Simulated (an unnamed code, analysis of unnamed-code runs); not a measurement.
# Migration in MgIn2S4 (Fd-3m): V_S hop (3.8 Å), charge +2, part 2 of 2

How high is the barrier when S changes place in MgIn2S4 (Fd-3m)? The case: V_S hop (3.8 Å), charge +2, in a cell of 56 host atoms with 1 S taken out.

unnamed code; plane-wave PAW DFT, PBEsol; nudged elastic band between two relaxed defect structures at fixed charge in a uniform background.

So far, barrier forward (eV): step 4 (nudged elastic band, charge +2) 0.673.

## (5) Single point at the top of the path, PBEsol

A single point at the top of the band gives the levels near the gap and the populations there.

This step: plane-wave PAW DFT, PBEsol; single point of a defect supercell on a structure of the PBEsol path.

Input file qp2.top.probe/input.yaml:

```yaml
crystal:
  lattice:
    - [10.75817507, 0.0, 0.0]
    - [0.0, 10.75817507, 0.0]
    - [0.0, 0.0, 10.75817507]
  atoms:
    - { symbol: Mg, position: [-0.00507211, -0.0049816, 0.50454765] }
    - { symbol: Mg, position: [-0.00074776, 0.50329629, -0.00357351] }
[... 1 atom line left out ...]
    - { symbol: Mg, position: [0.50094941, 0.49374887, 0.47881262] }
[... 2 atom lines left out ...]
    - { symbol: Mg, position: [0.74981886, 0.27199449, 0.25722961] }
[... 4 atom lines left out ...]
    - { symbol: In, position: [0.62532414, 0.63512111, 0.11583507] }
    - { symbol: In, position: [0.35067056, 0.38512207, 0.13299793] }
[... 6 atom lines left out ...]
    - { symbol: In, position: [0.90013148, 0.61821346, 0.36594508] }
[... 5 atom lines left out ...]
    - { symbol: S, position: [0.38131863, 0.61972514, 0.11342031] }
[... 2 atom lines left out ...]
    - { symbol: S, position: [0.35499605, 0.35964779, 0.36976523] }
[... 6 atom lines left out ...]
    - { symbol: S, position: [0.86927935, 0.63756586, 0.1313198] }
[... 3 atom lines left out ...]
    - { symbol: S, position: [0.6195667, 0.61434106, 0.88316076] }
[... 2 atom lines left out ...]
    - { symbol: S, position: [0.89547005, 0.3813931, 0.39123244] }
[... 4 atom lines left out ...]
    - { symbol: S, position: [0.63104864, 0.8678104, 0.13659019] }
[... 5 atom lines left out ...]
    - { symbol: S, position: [0.62510695, 0.47324978, 0.27751995] }
    - { symbol: S, position: [0.62141652, 0.8814439, 0.61316714] }
total_charge: 2
basis:
  ecutwfc: 420
  xc_grid: 2
hamiltonian:
  xc: pbesol
kpoints:
  mp_grid: { grid: [1, 1, 1] }
scf:
  occupations: { method: fixed }
  max_iter: 150
output:
  forces: true
  eigenvalues: true
  eigenstates: { localisation: true }
  populations: true
  write_density: true
  write_potential: true
  volumetric_format: npy
  elf: true
checkpoint:
  write: "../qp2.top.probe.run"
  compress: false
  write_wavefunctions: false
  write_every: 100000
```

Launch:

```console
dft run input.yaml --threads 4 --pin off --max-ram 7536MiB --backend cpu --events-out ev --progress --plain --runs-dir out
```

It took 7 s on 4 threads of Intel Xeon 6975P-C (Granite Rapids), shared host; peak memory 1.4 GiB; 24 s of CPU time.

This step gave:

```
free energy : -131192.2259 eV
```

From eigenstates.tsv, first k-point; energies on the run's zero. The participation number counts the atoms that a state is spread over, of 55; bands count from 0.

| spin | band | energy (eV) | occupation | participation | largest share on | share |
| --- | --- | --- | --- | --- | --- | --- |
| both | 230 | 5.608 | 2.00 | 28.8 | S35 | 0.05 |
| both | 231 | 5.626 | 2.00 | 24.2 | S26 | 0.07 |
| both | 232 | 5.684 | 2.00 | 22.6 | S37 | 0.09 |
| both | 233 | 5.726 | 2.00 | 17.8 | S35 | 0.12 |
| both | 234 | 5.738 | 2.00 | 19.8 | S45 | 0.08 |
| both | 235 | 5.853 | 2.00 | 4.5 | S54 | 0.45 |
| both | 236 | 7.310 | 0.00 | 46.1 | In24 | 0.04 |
| both | 237 | 7.525 | 0.00 | 40.2 | In16 | 0.04 |
| both | 238 | 7.538 | 0.00 | 52.6 | In12 | 0.03 |
| both | 239 | 7.749 | 0.00 | 38.1 | In11 | 0.06 |
| both | 240 | 8.634 | 0.00 | 24.8 | In13 | 0.10 |

Under PBEsol at the zone centre alone, the highest filled state is spread over 4 of 55 atoms, and the lowest empty one, 1.46 eV above it, is spread over 46 of 55 atoms.

Löwdin populations of the atoms near the centre, and their excess over far atoms of the same element, which can also hold differences between inequivalent host sites (the log counts sites from 0):

| atom | distance from the centre (Å) | electrons | excess |
| --- | --- | --- | --- |
| S54 | 0.52 | 6.758 | 0.255 |
| In12 | 1.94 | 12.508 | -0.005 |
| Mg7 | 2.87 | 8.544 | -0.010 |
| Mg4 | 2.87 | 8.544 | -0.010 |
| S26 | 3.20 | 6.484 | -0.019 |
| S36 | 3.21 | 6.484 | -0.019 |
| In13 | 3.44 | 12.496 | -0.018 |
| In20 | 3.46 | 12.496 | -0.018 |

Electrostatic potential energy in the bc plane at fractional x = 0.625, through the centre, with atoms of In and S within 0.45 Å of it. With pseudopotentials it is smooth inside the atoms' cores, unlike the true potential.

Ten even steps from '_' (-35 eV) to '@' (11 eV), each cell a mean:
```
@@@@@@%%%%%%@@@@@@@@%%%%%%@@@@@@@@##**##%%@@@@@@@@@@@@@@@@@@
@@@@##--::==##@@@@##++==++##%%@@**::....++%%@@@@@@@@@@@@@@@@
@@%%--..::..==%%%%==______--##%%==..::..::##@@@@@@@@@@@@@@@@
@@%%==....__++%%##::______..**%%**::....==%%@@@@@@@@@@@@@@@@
@@@@##++--++%%%%%%==..____--##@@%%##****%%@@@@@@@@@@@@@@@@@@
@@@@@@%%%%%%@@@@@@%%**++++##%%@@@@@@@@@@@@@@@@@@@@@@@@@@@@@@
@@%%##****##%%@@@@%%%%##%%@@@@@@@@@@@@@@@@@@@@@@@@@@%%@@@@@@
%%##--..__--**%%%%##--::==##@@@@@@@@@@@@@@@@@@@@%%++--==##@@
%%==________==%%%%--......==%%@@@@@@@@@@@@@@@@@@++......--%%
%%++..____..++%%%%==......++%%@@@@@@@@@@@@@@@@@@++..::..::##
@@%%++----++##@@@@##==--++%%@@@@@@@@@@@@@@@@@@@@%%==::--**%%
@@@@%%%%%%%%@@@@@@@@@@%%%%@@@@@@@@@@@@@@@@@@@@@@@@%%%%%%%%@@
@@@@%%####%%@@@@@@@@@@@@@@@@@@@@@@@@@@@@@@@@@@@@@@%%##**##%%
%%%%++::..--##@@@@@@@@@@@@@@@@@@@@@@@@@@@@@@@@@@%%==....::++
####::..::__++%%@@@@@@@@@@@@%%@@@@@@@@@@@@@@@@%%**..______::
##%%==......**@@@@@@@@@@%%++--++%%@@@@@@@@@@@@%%##::______--
%%@@%%**++##%%@@@@@@@@%%==......==%%@@@@@@@@@@@@%%**--::==**
@@@@@@@@@@@@@@@@@@@@@@%%==..::..==%%@@@@@@@@@@@@@@%%%%##%%@@
@@@@@@@@@@@@@@@@@@@@@@@@##--::--##%%######%%@@@@%%****##%%@@
@@@@@@@@@@@@@@@@@@@@@@@@@@%%%%%%##++::..--**%%%%++....::**@@
@@@@@@@@@@@@@@@@@@@@@@@@@@@@@@%%**..______--####::..::..==%%
@@@@@@@@@@@@@@@@@@@@@@@@@@@@@@%%**..______--##%%++....::**@@
@@@@@@@@@@@@@@@@@@@@@@@@@@@@@@@@%%++::..--**%%@@%%##**##%%@@
@@@@@@@@@@@@@@@@@@@@@@@@@@@@@@@@@@%%######%%@@@@@@@@@@@@@@@@
```
Columns run along b (10.8 Å; values clipped at the 3rd and 97th percentile), rows up along c (10.8 Å). Atoms in or near the plane, at fractional coordinates: In at (0.13, 0.63), In at (0.64, 0.12), In at (0.38, 0.85), In at (0.90, 0.37), S at (0.13, 0.38), S at (0.61, 0.88), S at (0.37, 0.62), S at (0.87, 0.14), S at (0.14, 0.87), S at (0.47, 0.28), S at (0.88, 0.61).

Valence density in the bc plane at fractional x = 0.625, through the centre, with atoms of In and S within 0.45 Å of it. It is the smooth field of the valence electrons, not physical close to the nuclei.

Ten steps, logarithmic in the rise over the least value, from '0' (0 e/Å³) to '9' (11 e/Å³), each cell a mean:
```
112332211111111123443210000000
124444322245432244554310000000
134434433478753344344310000000
134445433589963345454310000000
123454322478752223443210000000
012333211244421111221100011000
112333211233321000000001222221
235775322445432000000012344432
347997433443442100000012454453
247897423444543100000012453453
224554222344432100000002345443
112332111222221000000001233322
123443210001110000000000123332
234554321000011100000000246764
345435421001123221000001369985
334545421012344432100001268985
223444311113444443100000135653
111222110113443443210001223321
000000000012444443332112344431
100000000001233334665323455542
100000000000011236998534543442
100000000000000136898533444542
000000000000000124665322334321
001111000000000112333211112111
```
Columns run along b (10.8 Å), rows up along c (10.8 Å). Atoms in or near the plane, at fractional coordinates: In at (0.13, 0.63), In at (0.64, 0.12), In at (0.38, 0.85), In at (0.90, 0.37), S at (0.13, 0.38), S at (0.61, 0.88), S at (0.37, 0.62), S at (0.87, 0.14), S at (0.14, 0.87), S at (0.47, 0.28), S at (0.88, 0.61).

ELF in the bc plane at fractional x = 0.625, through the centre, with atoms of In and S within 0.45 Å of it. It is the smooth field of the valence electrons, not physical close to the nuclei.

Ten even steps from '0' (0.00) to '9' (0.87), each cell a mean:
```
268998752122212578998520012110
589989973222222798679851000001
799516983210122796039962000002
689526972200012698579972000001
379999852210122479999841000000
135776421222221135776311244310
112222113577753001221014788863
322112226899997200000148999997
321001238942698510000158972499
421001238953799620000158962499
312222137999998520000147998997
112333212588874200000024788763
247999730022211110000002222221
379879962000124443100001221122
388316983002578986410002220002
389659983026899998520001220002
268999962158952698520001222222
125788631279951598521113454321
101233210279987985222136899974
300000000257888742222248976897
410000000023454322000238920598
410000000000111222000238976898
200110000000000122212225899996
014554310000000233332211467752
```
Columns run along b (10.8 Å), rows up along c (10.8 Å). Atoms in or near the plane, at fractional coordinates: In at (0.13, 0.63), In at (0.64, 0.12), In at (0.38, 0.85), In at (0.90, 0.37), S at (0.13, 0.38), S at (0.61, 0.88), S at (0.37, 0.62), S at (0.87, 0.14), S at (0.14, 0.87), S at (0.47, 0.28), S at (0.88, 0.61).

The distance between the highest filled and the lowest empty level goes from 1.46 eV at the start to 1.46 eV at the top.

## (6) Outcome

* barrier forward: 0.67 eV (in doubt, see below)
* barrier backward: 0.67 eV
* end less start: 0.00 eV
* hop length: 3.76 Å
* band iterations, as the log counts them: 14

What this shows: The top of the band lies 0.67 eV above the start and 0.67 eV above the end, which are alike in energy and neighbours. In at least one step between neighbouring images a covalent bond changes partner or an atom goes far. The images sample such a step coarsely, so the top may lie higher. The order of the top as a saddle was not checked for all atoms, so a bent path could be lower. No image-charge correction is applied; it largely cancels along a path if the charge stays localised alike. Keep in mind: sampling at the zone centre alone can move energies of charged and open-shell states by tenths of an eV or more in cells of this size; spin–orbit coupling, which can matter with heavy atoms, is left out.

[Logs are printed without paths, hosts, clocks, repeated set-up lines and the standing remarks that a program may print on its own settings, such as how far it seeks lower states.]

[Hosts, paths, dates, database ids (printed as entryN), source tags and the programs' standing remarks are cut or masked in the printed files.]
